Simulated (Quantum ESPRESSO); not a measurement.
# SrO under biaxial strain, [001] free, part 2 of 3

How do the gap, the valleys and the masses of SrO change in a film strained to its substrate, grown along [001]? The cell was relaxed beforehand at this level; its volume lies 3.4 % over that of the starting entry.

Quantum ESPRESSO 7.5; DFT PBE, scalar-relativistic, plane waves, PseudoDojo norm-conserving pseudopotentials, table sr-pbe-0.4.1-standard.

So far, gap (eV): step 4 (band edges, strain +0 %) 3.33; step 6 (strain -0.005) 3.31; step 8 (strain 0.005) 3.30.

The database entry behind the starting cell differs from later determinations by our own check (about 0.5 % short), so it need not match the best structure at ambient conditions.

## 9. Cell, strain -1 %

The cell differs from the one that the last finished run ended in (a 3.674 → 3.663 Å, b 3.674 → 3.663 Å, c 3.689 → 3.633 Å, α 59.9 → 60.3°, β 59.9 → 60.3°, γ 60.3 → 59.5°).

The input, scf.in:

```
 &control
    calculation='scf',
    prefix='x',
    outdir='./tmp',
    pseudo_dir='./pseudo',
    tprnfor=.true.,
    tstress=.true.,
 /
 &system
    ibrav=0,
    nat=2,
    ntyp=2,
    ecutwfc=84.0,
    occupations='smearing',
    smearing='gaussian',
    degauss=0.001,
 /
 &electrons
    conv_thr=1.0d-10,
    mixing_beta=0.7,
    electron_maxstep=100,
 /
ATOMIC_SPECIES
 Sr     87.6200  Sr.upf
 O      15.9990  O.upf
CELL_PARAMETERS angstrom
     0.000000000    2.569246966    2.611168080
     2.569246966    0.000000000    2.611168080
     2.569246966    2.569246966    0.000000000
ATOMIC_POSITIONS crystal
 Sr     0.500000000   0.500000000   0.500000000
 O      0.000000000   0.000000000   0.000000000
K_POINTS automatic
 6 6 6 0 0 0
```

Started as:

```sh
$ OMP_NUM_THREADS=1 mpirun -n 4 pw.x -nk 4 -in scf.in > scf.out
```

The log of the run:

```text
[banner, memory and clock lines left out]
Program PWSCF v.7.5

     Message from routine setup:
     using ibrav=0 with symmetry is DISCOURAGED, use correct ibrav instead

     G-vector sticks info

     bravais-lattice index     =            0
     lattice parameter (alat)  =       6.9225  a.u.
     unit-cell volume          =     232.6340 (a.u.)^3
     number of atoms/cell      =            2
     number of atomic types    =            2
[...]
Total force =     0.000000     Total SCF correction =     0.000000

     Computing stress (Cartesian axis) and pressure

          total   stress  (Ry/bohr**3)                   (kbar)     P=       12.97
   0.00013240  -0.00000000   0.00000000           19.48       -0.00        0.00
   0.00000000   0.00013240  -0.00000000            0.00       19.48       -0.00
   0.00000000   0.00000000  -0.00000029            0.00        0.00       -0.04

     XML data file, charge density, pseudopotentials, collected wavefunctions
[key lines of the parts left out:]
!    total energy              =    -101.78312707 Ry
the Fermi energy is     8.1051 ev
convergence has been achieved in  11 iterations
```

The job ended after 8.5 s (4 MPI ranks of Arm Neoverse V1, shared host; peak memory 0.16 GiB; 34 s of CPU time).

With a free strain of +0.61 %, built into this cell, the stress on the free axis is gone.

## 10. Band edges, strain -1 %

The input, bands.in:

```
 &control
  verbosity = 'high'
    calculation='bands',
    prefix='x',
    outdir='./tmp',
    pseudo_dir='./pseudo',
 /
 &system
  nbnd = 16
    ibrav=0,
    nat=2,
    ntyp=2,
    ecutwfc=84.0,
    occupations='smearing',
    smearing='gaussian',
    degauss=0.001,
 /
 &electrons
  diago_full_acc = .true.
  diago_thr_init = 1.0d-9
    conv_thr=1.0d-10,
    mixing_beta=0.7,
    electron_maxstep=100,
 /
ATOMIC_SPECIES
 Sr     87.6200  Sr.upf
 O      15.9990  O.upf
CELL_PARAMETERS angstrom
     0.000000000    2.569246966    2.611168080
     2.569246966    0.000000000    2.611168080
     2.569246966    2.569246966    0.000000000
ATOMIC_POSITIONS crystal
 Sr     0.500000000   0.500000000   0.500000000
 O      0.000000000   0.000000000   0.000000000
K_POINTS crystal
 265
   0.000000000  0.500000000  0.500000000 1
   0.000000000  0.516356334  0.516356334 1
   0.016356334  0.500000000  0.516356334 1
   0.016623212  0.516623212  0.500000000 1
   0.011565675  0.511565675  0.523131350 1
  -0.011565675  0.511565675  0.500000000 1
   0.011754386  0.523320061  0.511565675 1
  -0.011754386  0.499811289  0.511565675 1
      [... 257 more points cut here ...]
```

Started as:

```sh
$ OMP_NUM_THREADS=1 mpirun -n 4 pw.x -nk 4 -in bands.in > bands.out
```

The log of the run:

```text
[banner, memory and clock lines left out]
Program PWSCF v.7.5

     Atomic positions and unit cell read from directory:
     ./tmp/x.save/

     Message from routine setup:
     using ibrav=0 with symmetry is DISCOURAGED, use correct ibrav instead

     G-vector sticks info

     bravais-lattice index     =            0
     lattice parameter (alat)  =       6.9225  a.u.
     unit-cell volume          =     232.6340 (a.u.)^3
     number of atoms/cell      =            2
     number of atomic types    =            2
     number of electrons       =        16.00
[...]
k = 0.7362-0.0000-0.0000 (  3010 PWs)   bands (ev):

   -24.3214  -7.1845  -6.9612  -6.5097  -6.4892   7.4706   7.7478   7.8136
[...]
k = 0.7129 0.0233-0.0000 (  3014 PWs)   bands (ev):

[...]
k = 0.7129-0.0000 0.0233 (  3010 PWs)   bands (ev):

[...]
[... levels at further points cut ...]
          k = 0.7398-0.0269-0.0269 (  3019 PWs)   bands (ev):

   -24.3215  -7.2246  -6.9627  -6.4979  -6.4514   7.4660   7.7266   7.7933
    11.2359  15.6418  17.8893  18.0394  18.8537  19.1504  21.5004  24.0692

     XML data file, pseudopotentials, collected wavefunctions
```

It took 41 s on 4 MPI ranks; peak memory 0.16 GiB; 2.7 min of CPU time.

Principal masses from central differences at 0.008 and 0.03 1/Å; none where several bands meet, where no mass tensor could be fitted or where the gap at the point is too small for a parabola; 0.04 and 0.08 1/Å away from Γ, extrapolated to zero step, since the plane-wave count jumps with k. Band extrema:

```csv
band,point,k1,k2,k3,valleys in the zone,degeneracy,E - E_VBM (eV),direct gap there (eV),m1 (m_e),m2 (m_e),m3 (m_e),DOS mass of one valley (m_e),conductivity mass (m_e),non-parabolicity (1/eV)
conduction,"(0,0.5,0.5)",0,0.5,0.5,2,1,3.292,3.375,0.398,0.409,1.22,0.583,0.52,-
conduction,"(0.5,0.5,0)",0.5,0.5,0,1,1,3.349,3.434,0.402,0.402,1.23,0.585,0.519,-
conduction,Γ,0,0,0,1,1,3.893,3.893,0.317,0.352,0.352,0.34,0.339,-
valence,Γ,0,0,0,1,2,0,3.893,-,-,-,-,-,-
valence,"(0,0.5,0.5)",0,0.5,0.5,2,1,-0.0825,3.375,0.505,1.65,8.77,1.94,1.11,-
```

The gap is 3.292 eV, -40 meV against the first member of the series.

## 11. Cell, strain +1 %

The cell differs from the one that the last finished run ended in (a 3.663 → 3.679 Å, b 3.663 → 3.679 Å, c 3.633 → 3.707 Å, α 60.3 → 59.7°, β 60.3 → 59.7°, γ 59.5 → 60.5°).

scf.in: that of step 9 with these lines changed.

```diff
@@ -26,5 +26,5 @@
 CELL_PARAMETERS angstrom
-     0.000000000    2.569246966    2.611168080
-     2.569246966    0.000000000    2.611168080
-     2.569246966    2.569246966    0.000000000
+     0.000000000    2.621150946    2.580977266
+     2.621150946    0.000000000    2.580977266
+     2.621150946    2.621150946    0.000000000
 ATOMIC_POSITIONS crystal
```

Started as:

```sh
$ OMP_NUM_THREADS=1 mpirun -n 4 pw.x -nk 4 -in scf.in > scf.out
```

The log of the run:

```text
[banner, memory and clock lines left out]
Program PWSCF v.7.5

     Message from routine setup:
     using ibrav=0 with symmetry is DISCOURAGED, use correct ibrav instead

     G-vector sticks info

     bravais-lattice index     =            0
     lattice parameter (alat)  =       6.9515  a.u.
     unit-cell volume          =     239.3287 (a.u.)^3
     number of atoms/cell      =            2
     number of atomic types    =            2
[...]
Total force =     0.000000     Total SCF correction =     0.000000

     Computing stress (Cartesian axis) and pressure

          total   stress  (Ry/bohr**3)                   (kbar)     P=      -11.20
  -0.00011378   0.00000000  -0.00000000          -16.74        0.00       -0.00
  -0.00000000  -0.00011378  -0.00000000           -0.00      -16.74       -0.00
   0.00000000  -0.00000000  -0.00000083            0.00       -0.00       -0.12

     XML data file, charge density, pseudopotentials, collected wavefunctions
[key lines of the parts left out:]
!    total energy              =    -101.78317259 Ry
the Fermi energy is    10.3496 ev
convergence has been achieved in  11 iterations
```

It took 8.6 s on 4 MPI ranks; peak memory 0.16 GiB; 34 s of CPU time.

With a free strain of -0.55 %, built into this cell, the stress on the free axis is gone.

## 12. Band edges, strain +1 %

The input, bands.in:

```
 &control
  verbosity = 'high'
    calculation='bands',
    prefix='x',
    outdir='./tmp',
    pseudo_dir='./pseudo',
 /
 &system
  nbnd = 16
    ibrav=0,
    nat=2,
    ntyp=2,
    ecutwfc=84.0,
    occupations='smearing',
    smearing='gaussian',
    degauss=0.001,
 /
 &electrons
  diago_full_acc = .true.
  diago_thr_init = 1.0d-9
    conv_thr=1.0d-10,
    mixing_beta=0.7,
    electron_maxstep=100,
 /
ATOMIC_SPECIES
 Sr     87.6200  Sr.upf
 O      15.9990  O.upf
CELL_PARAMETERS angstrom
     0.000000000    2.621150946    2.580977266
     2.621150946    0.000000000    2.580977266
     2.621150946    2.621150946    0.000000000
ATOMIC_POSITIONS crystal
 Sr     0.500000000   0.500000000   0.500000000
 O      0.000000000   0.000000000   0.000000000
K_POINTS crystal
 265
   0.000000000  0.500000000  0.500000000 1
   0.000000000  0.516686765  0.516686765 1
   0.016686765  0.500000000  0.516686765 1
   0.016431012  0.516431012  0.500000000 1
   0.011799325  0.511799325  0.523598650 1
  -0.011799325  0.511799325  0.500000000 1
   0.011618480  0.523417805  0.511799325 1
  -0.011618480  0.500180845  0.511799325 1
      [... 257 more points cut here ...]
```

Started as:

```sh
$ OMP_NUM_THREADS=1 mpirun -n 4 pw.x -nk 4 -in bands.in > bands.out
```

The log of the run:

```text
[banner, memory and clock lines left out]
Program PWSCF v.7.5

     Atomic positions and unit cell read from directory:
     ./tmp/x.save/

     Message from routine setup:
     using ibrav=0 with symmetry is DISCOURAGED, use correct ibrav instead

     G-vector sticks info

     bravais-lattice index     =            0
     lattice parameter (alat)  =       6.9515  a.u.
     unit-cell volume          =     239.3287 (a.u.)^3
     number of atoms/cell      =            2
     number of atomic types    =            2
     number of electrons       =        16.00
[...]
k = 0.7251-0.0000-0.0000 (  3102 PWs)   bands (ev):

   -24.7557  -7.4868  -7.2788  -6.8935  -6.8778   7.0617   7.4502   7.5086
[...]
k = 0.7017 0.0234 0.0000 (  3106 PWs)   bands (ev):

[...]
k = 0.7017 0.0000 0.0234 (  3098 PWs)   bands (ev):

[...]
[... levels at further points cut ...]
          k = 0.7288-0.0270-0.0270 (  3112 PWs)   bands (ev):

   -24.7558  -7.5182  -7.2982  -6.8835  -6.8297   7.0577   7.4291   7.4886
    10.9779  15.1215  17.3187  17.5551  18.3186  18.5836  20.7336  23.4097

     XML data file, pseudopotentials, collected wavefunctions
```

It took 47 s on 4 MPI ranks; peak memory 0.16 GiB; 3.1 min of CPU time.

Principal masses from central differences at 0.008 and 0.03 1/Å; none where several bands meet, where no mass tensor could be fitted or where the gap at the point is too small for a parabola; 0.04 and 0.08 1/Å away from Γ, extrapolated to zero step, since the plane-wave count jumps with k. Band extrema:

```csv
band,point,k1,k2,k3,valleys in the zone,degeneracy,E - E_VBM (eV),direct gap there (eV),m1 (m_e),m2 (m_e),m3 (m_e),DOS mass of one valley (m_e),conductivity mass (m_e),non-parabolicity (1/eV)
conduction,"(0,0.5,0.5)",0,0.5,0.5,2,1,3.324,3.423,0.405,0.416,1.23,0.592,0.527,-
conduction,"(0.5,0.5,0)",0.5,0.5,0,1,1,3.269,3.426,0.412,0.412,1.22,0.591,0.528,-
conduction,Γ,0,0,0,1,1,3.68,3.68,0.326,0.326,0.358,0.337,0.336,-
valence,Γ,0,0,0,1,1,0,3.68,0.327,4.56,4.56,1.9,0.858,-
valence,"(0,0.5,0.5)",0,0.5,0.5,2,1,-0.0984,3.423,0.51,1.65,11.3,2.12,1.13,-
```

The gap is 3.269 eV, -64 meV against the first member of the series.

## 13. Cell, strain -1.5 %

The cell differs from the one that the last finished run ended in (a 3.679 → 3.660 Å, b 3.679 → 3.660 Å, c 3.707 → 3.615 Å, α 59.7 → 60.4°, β 59.7 → 60.4°, γ 60.5 → 59.2°).

scf.in: that of step 11 with these lines changed.

```diff
@@ -26,5 +26,5 @@
 CELL_PARAMETERS angstrom
-     0.000000000    2.621150946    2.580977266
-     2.621150946    0.000000000    2.580977266
-     2.621150946    2.621150946    0.000000000
+     0.000000000    2.556270972    2.619213197
+     2.556270972    0.000000000    2.619213197
+     2.556270972    2.556270972    0.000000000
 ATOMIC_POSITIONS crystal
```

Started as:

```sh
$ OMP_NUM_THREADS=1 mpirun -n 4 pw.x -nk 4 -in scf.in > scf.out
```

The log of the run:

```text
[banner, memory and clock lines left out]
Program PWSCF v.7.5

     Message from routine setup:
     using ibrav=0 with symmetry is DISCOURAGED, use correct ibrav instead

     G-vector sticks info

     bravais-lattice index     =            0
     lattice parameter (alat)  =       6.9162  a.u.
     unit-cell volume          =     230.9996 (a.u.)^3
     number of atoms/cell      =            2
     number of atomic types    =            2
[...]
Total force =     0.000000     Total SCF correction =     0.000000

     Computing stress (Cartesian axis) and pressure

          total   stress  (Ry/bohr**3)                   (kbar)     P=       20.11
   0.00020511   0.00000000  -0.00000000           30.17        0.00       -0.00
   0.00000000   0.00020511   0.00000000            0.00       30.17        0.00
  -0.00000000   0.00000000  -0.00000013           -0.00        0.00       -0.02

     XML data file, charge density, pseudopotentials, collected wavefunctions
[key lines of the parts left out:]
!    total energy              =    -101.78272904 Ry
the Fermi energy is     8.2562 ev
convergence has been achieved in   9 iterations
```

Wall time 6.7 s (4 MPI ranks); peak memory 0.16 GiB.

With a free strain of +0.92 %, built into this cell, the stress on the free axis is gone.

## 14. Band edges, strain -1.5 %

The input, bands.in:

```
 &control
  verbosity = 'high'
    calculation='bands',
    prefix='x',
    outdir='./tmp',
    pseudo_dir='./pseudo',
 /
 &system
  nbnd = 16
    ibrav=0,
    nat=2,
    ntyp=2,
    ecutwfc=84.0,
    occupations='smearing',
    smearing='gaussian',
    degauss=0.001,
 /
 &electrons
  diago_full_acc = .true.
  diago_thr_init = 1.0d-9
    conv_thr=1.0d-10,
    mixing_beta=0.7,
    electron_maxstep=100,
 /
ATOMIC_SPECIES
 Sr     87.6200  Sr.upf
 O      15.9990  O.upf
CELL_PARAMETERS angstrom
     0.000000000    2.556270972    2.619213197
     2.556270972    0.000000000    2.619213197
     2.556270972    2.556270972    0.000000000
ATOMIC_POSITIONS crystal
 Sr     0.500000000   0.500000000   0.500000000
 O      0.000000000   0.000000000   0.000000000
K_POINTS crystal
 265
   0.000000000  0.500000000  0.500000000 1
   0.000000000  0.516273726  0.516273726 1
   0.016273726  0.500000000  0.516273726 1
   0.016674429  0.516674429  0.500000000 1
   0.011507262  0.511507262  0.523014525 1
  -0.011507262  0.511507262  0.500000000 1
   0.011790602  0.523297864  0.511507262 1
  -0.011790602  0.499716660  0.511507262 1
      [... 257 more points cut here ...]
```

Started as:

```sh
$ OMP_NUM_THREADS=1 mpirun -n 4 pw.x -nk 4 -in bands.in > bands.out
```

The log of the run:

```text
[banner, memory and clock lines left out]
Program PWSCF v.7.5

     Atomic positions and unit cell read from directory:
     ./tmp/x.save/

     Message from routine setup:
     using ibrav=0 with symmetry is DISCOURAGED, use correct ibrav instead

     G-vector sticks info

     bravais-lattice index     =            0
     lattice parameter (alat)  =       6.9162  a.u.
     unit-cell volume          =     230.9996 (a.u.)^3
     number of atoms/cell      =            2
     number of atomic types    =            2
     number of electrons       =        16.00
[...]
k = 0.7392-0.0000-0.0000 (  2998 PWs)   bands (ev):

   -24.2103  -7.1130  -6.8780  -6.4182  -6.3859   7.5769   7.8077   7.9083
[...]
k = 0.7159 0.0233 0.0000 (  3004 PWs)   bands (ev):

[...]
k = 0.7159-0.0000 0.0233 (  2996 PWs)   bands (ev):

[...]
[... levels at further points cut ...]
          k = 0.7428-0.0269-0.0269 (  3000 PWs)   bands (ev):

   -24.2104  -7.1542  -6.8766  -6.4025  -6.3536   7.5721   7.7869   7.8876
    11.3025  15.7685  18.0261  18.1685  18.9642  19.3185  21.7017  24.2044

     XML data file, pseudopotentials, collected wavefunctions
```

Run time: 37 s. Hardware: 4 MPI ranks; peak memory 0.16 GiB.

Principal masses from central differences at 0.008 and 0.03 1/Å; none where several bands meet, where no mass tensor could be fitted or where the gap at the point is too small for a parabola; 0.04 and 0.08 1/Å away from Γ, extrapolated to zero step, since the plane-wave count jumps with k. Band extrema:

```csv
band,point,k1,k2,k3,valleys in the zone,degeneracy,E - E_VBM (eV),direct gap there (eV),m1 (m_e),m2 (m_e),m3 (m_e),DOS mass of one valley (m_e),conductivity mass (m_e),non-parabolicity (1/eV)
conduction,"(0,0.5,0.5)",0,0.5,0.5,2,1,3.272,3.347,0.394,0.411,1.21,0.581,0.518,-
conduction,"(0.5,0.5,0)",0.5,0.5,0,1,1,3.356,3.435,0.4,0.4,1.24,0.583,0.517,-
conduction,Γ,0,0,0,1,1,3.925,3.925,0.307,0.36,0.36,0.341,0.34,-
valence,Γ,0,0,0,1,2,0,3.925,-,-,-,-,-,-
valence,"(0,0.5,0.5)",0,0.5,0.5,2,1,-0.0741,3.347,0.496,1.69,8.25,1.91,1.1,-
```

The gap is 3.272 eV, -60 meV against the first member of the series.

## 15. Cell, strain +1.5 %

The cell differs from the one that the last finished run ended in (a 3.660 → 3.683 Å, b 3.660 → 3.683 Å, c 3.615 → 3.725 Å, α 60.4 → 59.6°, β 60.4 → 59.6°, γ 59.2 → 60.8°).

scf.in: that of step 13 with these lines changed.

```diff
@@ -26,5 +26,5 @@
 CELL_PARAMETERS angstrom
-     0.000000000    2.556270972    2.619213197
-     2.556270972    0.000000000    2.619213197
-     2.556270972    2.556270972    0.000000000
+     0.000000000    2.634126940    2.573707230
+     2.634126940    0.000000000    2.573707230
+     2.634126940    2.634126940    0.000000000
 ATOMIC_POSITIONS crystal
```

Started as:

```sh
$ OMP_NUM_THREADS=1 mpirun -n 4 pw.x -nk 4 -in scf.in > scf.out
```

The log of the run:

```text
[banner, memory and clock lines left out]
Program PWSCF v.7.5

     Message from routine setup:
     using ibrav=0 with symmetry is DISCOURAGED, use correct ibrav instead

     G-vector sticks info

     bravais-lattice index     =            0
     lattice parameter (alat)  =       6.9594  a.u.
     unit-cell volume          =     241.0234 (a.u.)^3
     number of atoms/cell      =            2
     number of atomic types    =            2
[...]
Total force =     0.000000     Total SCF correction =     0.000000

     Computing stress (Cartesian axis) and pressure

          total   stress  (Ry/bohr**3)                   (kbar)     P=      -16.19
  -0.00016506  -0.00000000   0.00000000          -24.28       -0.00        0.00
  -0.00000000  -0.00016506   0.00000000           -0.00      -24.28        0.00
   0.00000000   0.00000000  -0.00000002            0.00        0.00       -0.00

     XML data file, charge density, pseudopotentials, collected wavefunctions
[key lines of the parts left out:]
!    total energy              =    -101.78284414 Ry
the Fermi energy is    10.2594 ev
convergence has been achieved in  11 iterations
```

Run time: 8.7 s. Hardware: 4 MPI ranks; peak memory 0.16 GiB; 34 s of CPU time.

With a free strain of -0.83 %, built into this cell, the stress on the free axis is gone.

(Part 2 of 3 ends here.)

[Launcher and loader lines and one remark on files are left out of these logs.]

[Logs are printed without paths, hosts, clocks, repeated set-up lines and the standing remarks that a program may print on its own settings, such as how far it seeks lower states.]

[Hosts, paths, dates, database ids (printed as entryN), source tags and the programs' standing remarks are cut or masked in the printed files.]
